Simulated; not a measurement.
**One crystal, many levels of theory: LiBH4 (Ama2)**

Aim: the gap of LiBH4 (Ama2) at several levels of theory on one structure, with the time that each takes.

Calculated with an electronic-structure code; density functionals, hybrids and G0W0, plane waves, PAW.

## Step 1: Starting point

Symmetry: Ama2, No. 40, orthorhombic system. Conventional cell: a = 6.395 Å, b = 5.632 Å, c = 5.579 Å, α = 90.00°, β = 90.00°, γ = 90.00°. Nearest to Li lie 8 H at 2.04 to 2.24 Å and 4 B at 2.52 to 2.58 Å. Nearest to B lie 4 H at 1.22 to 1.23 Å and 4 Li at 2.52 to 2.58 Å. H has 1 B at 1.23 Å and 3 H at 1.98 to 2.03 Å and 1 Li at 2.09 Å nearest. Nearest to H lie 1 B at 1.22 Å. Nearest to H lie 1 B at 1.22 Å and 4 H at 1.92 to 2.06 Å and 2 Li at 2.04 Å. Farther neighbours are not listed.

Structure file:

```cif
data_structure
_symmetry_space_group_name_H-M 'P 1'
_symmetry_Int_Tables_number 1
_cell_length_a 6.3952
_cell_length_b 3.9636
_cell_length_c 3.9636
_cell_angle_alpha 90.539
_cell_angle_beta 90.000
_cell_angle_gamma 90.000
_cell_volume 100.47
loop_
_atom_site_label
_atom_site_type_symbol
_atom_site_fract_x
_atom_site_fract_y
_atom_site_fract_z
_atom_site_occupancy
Li1 Li 0.50000 0.00548 0.00548 1
Li2 Li 0.00000 0.00548 0.00548 1
B3 B 0.75000 0.51475 0.98126 1
B4 B 0.25000 0.98126 0.51475 1
H5 H 0.59484 0.52733 0.16323 1
H6 H 0.40516 0.16323 0.52733 1
H7 H 0.90516 0.52733 0.16323 1
H8 H 0.09484 0.16323 0.52733 1
H9 H 0.75000 0.73891 0.77324 1
H10 H 0.25000 0.77324 0.73891 1
H11 H 0.75000 0.25641 0.81095 1
H12 H 0.25000 0.81095 0.25641 1
```

The cell and positions are those that the Materials Project relaxed with its own functionals (PBE, PBE+U or r2SCAN), kept fixed. At the settings of the band run the largest force is still 0.09 eV/Å. The default PAW set here is soft_2. Its files were made with PBE.

## Step 2: LDA on the 4×6×6 mesh

This step: DFT, LDA, plane waves, PAW.

input.yaml

```yaml
crystal:
  lattice:
    - [6.395167, 0.0, 0.0]
    - [0.0, 2.815843, 2.789496]
    - [0.0, -2.815843, 2.789496]
  atoms:
    - { symbol: Li, position: [0.5, 0.005481, 0.005481] }
    - { symbol: Li, position: [0.0, 0.005481, 0.005481] }
    - { symbol: B, position: [0.75, 0.514749, 0.981264] }
    - { symbol: B, position: [0.25, 0.981264, 0.514749] }
    - { symbol: H, position: [0.594836, 0.52733, 0.163225] }
    - { symbol: H, position: [0.405164, 0.163225, 0.52733] }
    - { symbol: H, position: [0.905164, 0.52733, 0.163225] }
    - { symbol: H, position: [0.094836, 0.163225, 0.52733] }
    - { symbol: H, position: [0.75, 0.738911, 0.773245] }
    - { symbol: H, position: [0.25, 0.773245, 0.738911] }
    - { symbol: H, position: [0.75, 0.256414, 0.810946] }
    - { symbol: H, position: [0.25, 0.810946, 0.256414] }
kpoints:
  mp_grid: { grid: [4, 6, 6] }
  band_path:
    path:
      - [0.0, 0.0, 0.0]
      - [0.0, 0.5, -0.5]
      - [0.0, 0.5046564634, -0.4953435366]
      - [0.0, 0.4953435366, 0.4953435366]
      - [0.5, 0.0, 0.0]
      - [0.5, 0.4953435366, 0.4953435366]
      - [0.5, 0.5046564634, -0.4953435366]
      - [0.5, 0.5, -0.5]
      - [0.0, 0.0, 0.3333333333]
    npoints: 1
hamiltonian:
  xc: lda
scf:
  occupations: { method: fixed }
  n_extra_bands: 8
output:
  eigenvalues: true
  forces: true
  stress: true
```

Command:

```bash
dft run input.yaml --threads 3 --pin off --max-ram 64512MiB --backend cuda --events-out ev --progress --plain --runs-dir out --devices 1 --max-vram 24GiB  # rebuilt from the run's record
```

Numbers of over 12 decimals in the logs are rounded to 6 here.

The log of the run:

```text
scf.n_extra_bands = 8 over 10 filled bands (N_el = 20.0): the run solves 18 bands
GPUs: using 1 of 1 available (devices: 1).
Engine: dft, x86_64-unknown-linux-gnu
Pseudopotentials: kind: paw
Pseudopotential: Li, paw, valence charge 3, recommended cutoff 420 eV (normal), Li.paw
Pseudopotential: B, paw, valence charge 3, recommended cutoff 420 eV (normal), B.paw
Pseudopotential: H, paw, valence charge 1, recommended cutoff 420 eV (normal), H.paw
Functional definition: SPW92
  exchange = slater_x
  correlation = pw_c
device memory: the entry about to start is reckoned to put 1.8 GiB on a device that reports 70.7 GiB free (of which the cap on the GPU budget leaves the run 24.0 GiB)
GPU FFT provider: cuFFT
GPU libraries: cuBLAS 13.8.2, cuFFT 12.4.0, cuSOLVER 12.3.4
Crystal: 12 atoms, lattice volume = 100.465 Å³
Basis set: ecut = 420 eV, 1981 PW (Γ)
Bands: 18, of which v1, the nominal top of the filled ones, is band 10 counted from 1 (9 counted from 0)
Symmetry: 4 space group operations
Space group: Ama2 (ITA 40), of the structure as read, at distance tolerance 4.6e-5 Å
k-points: 39 of 144 (time reversal used)
Non-local potential: Li, projectors of the file, l = 0: 3, l = 1: 2, l = 2: 1
Non-local potential: B, projectors of the file, l = 0: 2, l = 1: 2, l = 2: 1
Non-local potential: H, projectors of the file, l = 0: 2, l = 1: 1
PAW form: soft (Blöchl's): semilocal exchange-correlation on the pseudo side does not see the compensation charge
PAW frozen core: B, regenerated for the run's functional, and the local potential with it (the file was generated under x = pbe(κ = 0.804, μ = 0.219515), c = pbe(β = 0.066725))
PAW one-centre angular grid: Li, 110 points (default); XC on 64 Gauss nodes
PAW one-centre angular grid: B, 110 points (default); XC on 64 Gauss nodes
PAW one-centre angular grid: H, 110 points (default); XC on 64 Gauss nodes
Initial density: superposition of atomic densities (neutral atoms: chi_scale 0, normalization atom), corrected by the library's trained network
Initial wavefunctions: pseudopotential atomic-orbital guess
GPU buffer pool allocated for 32805 grid points (all kernels)
GPU transforms: local potential and band sums: pruned to the plane-wave sphere, on 45×27×27
Functional: x = slater, c = lda
SCF iter   1: F=—  HF=-831.362008 eV  |F-HF|=—  |Δ(HF+E_count)|=         —  Δρ=1.15e-2  dr2=8.49e-2  ethr=1.77e-3  ⟨swp⟩=4.8  Hψ=3182  notcnv=0  defer=218
preconditioner: auto → none  [insulator: Δε(μ)=4.859 eV  Ē_g=11.087 eV  n_scr=16 (ndim 8)  ℏωp=14.8 eV  f_vac=0.017  ε∞_Penn≈2.8]
SCF iter   2: F=—  HF=-831.327615 eV  |F-HF|=—  |Δ(HF+E_count)|=   3.44e-2  Δρ=4.06e-3  dr2=1.09e-2  ethr=4.25e-4  ⟨swp⟩=1.0  Hψ=1014  notcnv=0  defer=203
SCF iter   3: F=—  HF=-831.322342 eV  |F-HF|=—  |Δ(HF+E_count)|=   5.27e-3  Δρ=4.22e-4  dr2=1.91e-4  ethr=5.44e-5  ⟨swp⟩=2.7  Hψ=1011  notcnv=0  defer=234
SCF iter   4: F=—  HF=-831.322286 eV  |F-HF|=—  |Δ(HF+E_count)|=   5.61e-5  Δρ=1.14e-4  dr2=7.87e-6  ethr=9.57e-7  ⟨swp⟩=2.0  Hψ=838  notcnv=0  defer=205
SCF iter   5: F=—  HF=-831.322334 eV  |F-HF|=—  |Δ(HF+E_count)|=   4.80e-5  Δρ=2.56e-5  dr2=9.18e-7  ethr=3.94e-8  ⟨swp⟩=2.0  Hψ=936  notcnv=0  defer=158
SCF iter   6: F=-831.322334 eV  HF=-831.322334 eV  |F-HF|=2.06e-9  |Δ(HF+E_count)|=   2.35e-7  Δρ=2.62e-6  dr2=5.67e-9  ethr=5.00e-10  ⟨swp⟩=8.3  Hψ=4421  notcnv=0
SCF 1 converged in 6 iterations: F = -831.322334 eV  dr2 = 5.67e-9
[...]
device memory: the entry about to start is reckoned to put 0.5 GiB on a device that reports 75.6 GiB free (of which the cap on the GPU budget leaves the run 24.0 GiB)
NSCF: frozen V_eff on 9 k-points, pencils in batches of 32, up to order 80
SCF converged after 6 iterations
Free energy (F): -831.322334 eV
Harris-Foulkes:  -831.322334 eV  (|F-HF|=2.06e-9)
Internal energy: -831.322334 eV  (E = F + TS)
E sigma→0 (E₀):  -831.322334 eV
Fermi energy:    -2.175762 eV
--- Per-component energies (eV) ---
  E_band       = -253.393909
  E_kinetic    = 251.130217
  E_local      = -563.912461  (includes V_loc(G=0)·N_el)
  E_nonlocal   = -29.864949
  E_hartree    = 159.624201
  E_xc         = -155.383202
  E_vxc        = -195.397701  (∫ρ·V_xc dr)
  E_paw        = -186.432365  (= ΣΔE_a)
  E_vpaw       = -34.587215  (= ΣTr[D̂ρ^β])
  E_aug_tail   = -0.009906  (compensation charges beyond the density's cutoff)
  E_ewald      = -306.565537
  E_core_change = 0.091669  (= ΣΔE_core)
  E_smearing   = -0.000000  (= −TS)
  E_closure    = 0.000000  (closes the sum)
  Σ components = -831.322334   (vs F -831.322334, Δ=0.00e0)
--- Forces (eV/Å), atoms counted from 1 ---
  atom   1  Li    -0.00000000     0.00000000    -0.07837151
  atom   2  Li    -0.00000000     0.00000000    -0.07837151
  atom   3  B      0.00000000    -0.08754078     0.05517276
  atom   4  B     -0.00000000     0.08754078     0.05517276
  atom   5  H     -0.08370147    -0.04080702     0.04947883
  atom   6  H      0.08370147     0.04080702     0.04947883
  atom   7  H      0.08370147    -0.04080702     0.04947883
  atom   8  H     -0.08370147     0.04080702     0.04947883
  atom   9  H      0.00000000     0.15659990     0.00767797
  atom  10  H      0.00000000    -0.15659990     0.00767797
  atom  11  H     -0.00000000    -0.00358526    -0.08340793
  atom  12  H     -0.00000000     0.00358526    -0.08340793
  max |Σ_I F_I| component: 5.79e-5 eV/Å
--- Stress (GPa, compression-positive) ---
       -2.486735      -0.000000      -0.000000
       -0.000000      -1.199233      -0.000000
       -0.000000      -0.000000      -1.504359
  P = ⅓ Tr σ = -1.7301 GPa (-17.301 kbar)
--- Band table (eV; the first three rows and the last of 39) ---
  k-point 0: bands = [... 6 lower, -3.0219, -2.4077, -2.3449, -2.2714, 3.6918, 4.7473, 6.0111, 6.1878, ... 4 higher]
  k-point 1: bands = [... 6 lower, -3.0326, -2.6615, -2.5382, -2.2129, 4.0337, 5.1096, 6.0575, 6.4508, ... 4 higher]
  k-point 2: bands = [... 6 lower, -3.7081, -2.8800, -2.6079, -2.1758, 4.6520, 5.7709, 5.8045, 6.3917, ... 4 higher]
  k-point 38: bands = [... 6 lower, -3.7243, -3.7243, -3.1724, -3.1724, 3.6165, 3.6165, 6.1894, 6.1894, ... 4 higher]
```

Elapsed: 2.6 s, on 1 × NVIDIA H100 80GB HBM3 (shared by 3 runs) with 3 threads of AMD EPYC 7R13 (Zen 3), shared host; peak memory 0.95 GiB; 3.4 s of CPU time.

In the SCF lines HF is the Harris–Foulkes energy and dr2 the Hartree energy of the density residual, in eV; the loop may stop once dr2 is under the threshold and the program's other checks hold. Hψ counts applications of the Hamiltonian.

This step gave:

```
pressure             : -1.730 GPa
gap                  : 4.958 eV
valence top at       : k = (0.000, 0.000, 0.333)
conduction bottom at : Y
least direct gap     : 5.804 eV
```

Over mesh and listed points the gap is 4.958 eV, from k = (0.000, 0.000, 0.333) to k = (0.000, 0.500, -0.500). The least direct gap found is 5.804 eV, at k = (0.000, 0.500, -0.500).

## Step 3: PBEsol on the 4×6×6 mesh

This step: DFT, PBEsol, plane waves, PAW.

Changes to input.yaml since step 2:

```diff
@@ -33,3 +33,3 @@
 hamiltonian:
-  xc: lda
+  xc: pbesol
 scf:
```

The log of the run:

```text
[...]
GPUs: using 1 of 1 available (devices: 1).
[...]
GPU FFT provider: cuFFT
GPU libraries: cuBLAS 13.8.2, cuFFT 12.4.0, cuSOLVER 12.3.4
Crystal: 12 atoms, lattice volume = 100.465 Å³
Basis set: ecut = 420 eV, 1981 PW (Γ), exchange–correlation on 90×54×54 points (8 copies of the dense FFT grid, shifted against one another)
Bands: 18, of which v1, the nominal top of the filled ones, is band 10 counted from 1 (9 counted from 0)
Symmetry: 4 space group operations
[...]
k-points: 39 of 144 (time reversal used)
[...]
GPU buffer pool allocated for 32805 grid points (all kernels)
[...]
SCF iter   1: F=—  HF=-840.076063 eV  |F-HF|=—  |Δ(HF+E_count)|=         —  Δρ=6.54e-3  dr2=2.83e-2  ethr=1.77e-3  ⟨swp⟩=4.4  Hψ=3289  notcnv=0  defer=210
[...]
atom   7  H      0.09009950    -0.04445997     0.05033495
  atom   8  H     -0.09009950     0.04445997     0.05033495
  atom   9  H      0.00000000     0.17143126     0.00468198
  atom  10  H      0.00000000    -0.17143126     0.00468198
  atom  11  H     -0.00000000    -0.00040393    -0.09577126
  atom  12  H     -0.00000000     0.00040393    -0.09577126
  max |Σ_I F_I| component: 5.87e-5 eV/Å
--- Stress (GPa, compression-positive) ---
       -0.935778      -0.000000      -0.000000
       -0.000000       0.246743      -0.000000
       -0.000000      -0.000000      -0.098626
  P = ⅓ Tr σ = -0.2626 GPa (-2.626 kbar)
--- Band table (eV; the first three rows and the last of 39) ---
  k-point 0: bands = [... 6 lower, -2.8970, -2.2970, -2.2282, -2.1543, 3.9915, 5.0180, 6.2691, 6.4945, ... 4 higher]
  k-point 1: bands = [... 6 lower, -2.9119, -2.5348, -2.4235, -2.0984, 4.3296, 5.3869, 6.3609, 6.7050, ... 4 higher]
  k-point 2: bands = [... 6 lower, -3.5740, -2.7559, -2.4846, -2.0620, 4.9412, 6.0631, 6.0924, 6.6643, ... 4 higher]
  k-point 38: bands = [... 6 lower, -3.5788, -3.5788, -3.0337, -3.0337, 3.9142, 3.9142, 6.4759, 6.4759, ... 4 higher]
[key lines of the parts left out:]
SCF converged after 6 iterations
Free energy (F): -840.067735 eV
Fermi energy:    -2.062050 eV
```

The job ended after 2.4 s (1 × NVIDIA H100 80GB HBM3 (shared by 3 runs) with 3 threads; peak memory 0.99 GiB; 2.6 s of CPU time).

This step gave:

| Quantity | Value |
| --- | --- |
| pressure | -0.2626 GPa |
| gap | 5.156 eV |
| valence top at | k = (0.000, 0.000, 0.333) |
| conduction bottom at | Y |
| least direct gap | 5.982 eV |

Over mesh and listed points the gap is 5.156 eV, from k = (0.000, 0.000, 0.333) to k = (0.000, 0.500, -0.500). The least direct gap found is 5.982 eV, at k = (0.000, 0.500, -0.500). PBEsol against LDA: 5.156 − 4.958 = +0.198 eV, with the same mesh, files and cutoff, and both edges at the same k points.

## Step 4: PBE on the 4×6×6 mesh

Levels along a band path and on the mesh show where this functional puts the band edges.

This step: DFT, PBE, plane waves, PAW.

Changes to input.yaml since step 3:

```diff
@@ -22,16 +22,11 @@
     path:
-      - [0.0, 0.0, 0.0]
-      - [0.0, 0.5, -0.5]
-      - [0.0, 0.5046564634, -0.4953435366]
-      - [0.0, 0.4953435366, 0.4953435366]
-      - [0.5, 0.0, 0.0]
-      - [0.5, 0.4953435366, 0.4953435366]
-      - [0.5, 0.5046564634, -0.4953435366]
-      - [0.5, 0.5, -0.5]
-      - [0.0, 0.0, 0.3333333333]
-    npoints: 1
+      - [[0.0, 0.0, 0.0], [0.0, 0.5, -0.5], [0.0, 0.5046564633582, -0.4953435366418]]
+      - [[0.0, 0.4953435366418, 0.4953435366418], [0.0, 0.0, 0.0], [0.5, 0.0, 0.0], [0.5, 0.4953435366418, 0.4953435366418]]
+      - [[0.5, 0.5046564633582, -0.4953435366418], [0.5, 0.5, -0.5], [0.0, 0.5, -0.5]]
+      - [[0.0, 0.0, 0.0], [0.0, 0.5, 4.754149027527e-18], [0.5, 0.5, 4.754149027527e-18], [0.5, 0.0, 0.0], [0.5, 0.5, -0.5]]
+    npoints: 10
 hamiltonian:
-  xc: pbesol
+  xc: pbe
 scf:
-  occupations: { method: fixed }
+  occupations: { method: fermi_dirac, width: 0.02 }
   n_extra_bands: 8
@@ -41 +36,5 @@
   stress: true
+  write_density: true
+  write_potential: true
+  elf: true
+  volumetric_format: npy
```

The log of the run:

```text
[...]
GPUs: using 1 of 1 available (devices: 1).
[...]
GPU FFT provider: cuFFT
GPU libraries: cuBLAS 13.8.2, cuFFT 12.4.0, cuSOLVER 12.3.4
Crystal: 12 atoms, lattice volume = 100.465 Å³
Basis set: ecut = 420 eV, 1981 PW (Γ), exchange–correlation on 90×54×54 points (8 copies of the dense FFT grid, shifted against one another)
[...]
k-point 0: bands = [... 6 lower, -2.9124, -2.3310, -2.2571, -2.1812, 4.2102, 5.2116, 6.4666, 6.6496, ... 4 higher]
  k-point 1: bands = [... 6 lower, -2.9291, -2.5483, -2.4520, -2.1287, 4.5427, 5.5768, 6.5258, 6.8846, ... 4 higher]
  k-point 2: bands = [... 6 lower, -3.5669, -2.7698, -2.5037, -2.0935, 5.1431, 6.2461, 6.2665, 6.8114, ... 4 higher]
  k-point 38: bands = [... 6 lower, -3.5638, -3.5638, -3.0316, -3.0316, 4.1148, 4.1148, 6.6769, 6.6769, ... 4 higher]
[key lines of the parts left out:]
SCF converged after 6 iterations
Free energy (F): -851.976664 eV
Fermi energy:    0.628606 eV
P = ⅓ Tr σ = 0.1796 GPa (1.796 kbar)
```

Run time: 3.2 s. Hardware: 1 × NVIDIA H100 80GB HBM3 (shared by 3 runs) with 3 threads; peak memory 1 GiB; 4.3 s of CPU time.

Numbers from this step:

```yaml
pressure: 0.1796 GPa
gap: 5.408 eV
valence_top_at: k = (0.000, 0.000, 0.333)
conduction_bottom_at: Y
least_direct_gap: 6.205 eV
```

Over mesh and path the gap is 5.408 eV, from k = (0.000, 0.000, 0.333) to k = (0.000, 0.500, -0.500). The least direct gap found is 6.205 eV, at k = (0.000, 0.500, -0.500). PBE against PBEsol: 5.408 − 5.156 = +0.252 eV, with the same mesh, files and cutoff, and both edges at the same k points.

## Step 5: r2SCAN on the 4×6×6 mesh

r2SCAN is a meta-GGA: it depends on the kinetic-energy density as well as on the density and its gradient.

This step: DFT, r2SCAN, plane waves, PAW.

Changes to input.yaml since step 4:

```diff
@@ -22,11 +22,16 @@
     path:
-      - [[0.0, 0.0, 0.0], [0.0, 0.5, -0.5], [0.0, 0.5046564633582, -0.4953435366418]]
-      - [[0.0, 0.4953435366418, 0.4953435366418], [0.0, 0.0, 0.0], [0.5, 0.0, 0.0], [0.5, 0.4953435366418, 0.4953435366418]]
-      - [[0.5, 0.5046564633582, -0.4953435366418], [0.5, 0.5, -0.5], [0.0, 0.5, -0.5]]
-      - [[0.0, 0.0, 0.0], [0.0, 0.5, 4.754149027527e-18], [0.5, 0.5, 4.754149027527e-18], [0.5, 0.0, 0.0], [0.5, 0.5, -0.5]]
-    npoints: 10
+      - [0.0, 0.0, 0.0]
+      - [0.0, 0.5, -0.5]
+      - [0.0, 0.5046564634, -0.4953435366]
+      - [0.0, 0.4953435366, 0.4953435366]
+      - [0.5, 0.0, 0.0]
+      - [0.5, 0.4953435366, 0.4953435366]
+      - [0.5, 0.5046564634, -0.4953435366]
+      - [0.5, 0.5, -0.5]
+      - [0.0, 0.0, 0.3333333333]
+    npoints: 1
 hamiltonian:
-  xc: pbe
+  xc: r2scan
 scf:
-  occupations: { method: fermi_dirac, width: 0.02 }
+  occupations: { method: fixed }
   n_extra_bands: 8
@@ -36,5 +41 @@
   stress: true
-  write_density: true
-  write_potential: true
-  elf: true
-  volumetric_format: npy
```

The log of the run:

```text
[...]
GPUs: using 1 of 1 available (devices: 1).
[...]
GPU FFT provider: cuFFT
GPU libraries: cuBLAS 13.8.2, cuFFT 12.4.0, cuSOLVER 12.3.4
Crystal: 12 atoms, lattice volume = 100.465 Å³
Basis set: ecut = 500 eV, 2563 PW (Γ), exchange–correlation on 192×120×120 points (64 copies of the dense FFT grid, shifted against one another)
[...]
k-point 0: bands = [... 6 lower, -3.2791, -2.6857, -2.6040, -2.5250, 4.3306, 5.3849, 6.7075, 7.0238, ... 4 higher]
  k-point 1: bands = [... 6 lower, -3.3015, -2.8987, -2.8081, -2.4707, 4.6705, 5.7692, 6.8632, 7.1522, ... 4 higher]
  k-point 2: bands = [... 6 lower, -3.9627, -3.1304, -2.8537, -2.4322, 5.2998, 6.4726, 6.5389, 7.0957, ... 4 higher]
  k-point 38: bands = [... 6 lower, -3.9550, -3.9550, -3.3928, -3.3928, 4.1775, 4.1775, 6.8904, 6.8904, ... 4 higher]
[key lines of the parts left out:]
SCF converged after 6 iterations
Free energy (F): -855.157214 eV
Fermi energy:    -2.432157 eV
P = ⅓ Tr σ = -0.8718 GPa (-8.718 kbar)
```

Wall time 2.7 s (1 × NVIDIA H100 80GB HBM3 (shared by 3 runs) with 3 threads); peak memory 1.1 GiB; 3.7 s of CPU time.

Numbers from this step:

- pressure: -0.8718 GPa
- gap: 5.793 eV
- valence top at: k = (0.000, 0.000, 0.333)
- conduction bottom at: Y
- least direct gap: 6.621 eV

Over mesh and listed points the gap is 5.793 eV, from k = (0.000, 0.000, 0.333) to k = (0.000, 0.500, -0.500). The least direct gap found is 6.621 eV, at k = (0.000, 0.500, -0.500). r2SCAN against PBE: 5.793 − 5.408 = +0.385 eV. The runs also differ in plane-wave cutoff (420 eV and 500 eV), so how much of this comes from the functional alone is not known.

(Part 1 of 3 ends here.)

[Paths, hosts, dates, memory and timing lines, banners, echoed tables and standing remarks are left out of the program output.]

[Logs are printed without paths, hosts, clocks, repeated set-up lines and the standing remarks that a program may print on its own settings, such as how far it seeks lower states.]

[Runs of the session that timed out or met a known fault of the program may be left out.]

[Cells called generated may have been cut or substituted from an entry of the Crystallography Open Database or the Materials Project.]

[Hosts, paths, dates, database ids (printed as entryN), source tags and the programs' standing remarks are cut or masked in the printed files.]

[Where an RPA ε∞ is given, it is that of the G0W0 mesh and is not shown converged in it. Names of k-points follow the symmetry that the program found, which can be lower than the space group named. Band edges on a path are those of the sampled points; other points can move an edge, and change direct to indirect where valleys lie close.]

[Hybrid gaps are those of their k-mesh and are not shown converged in it.]
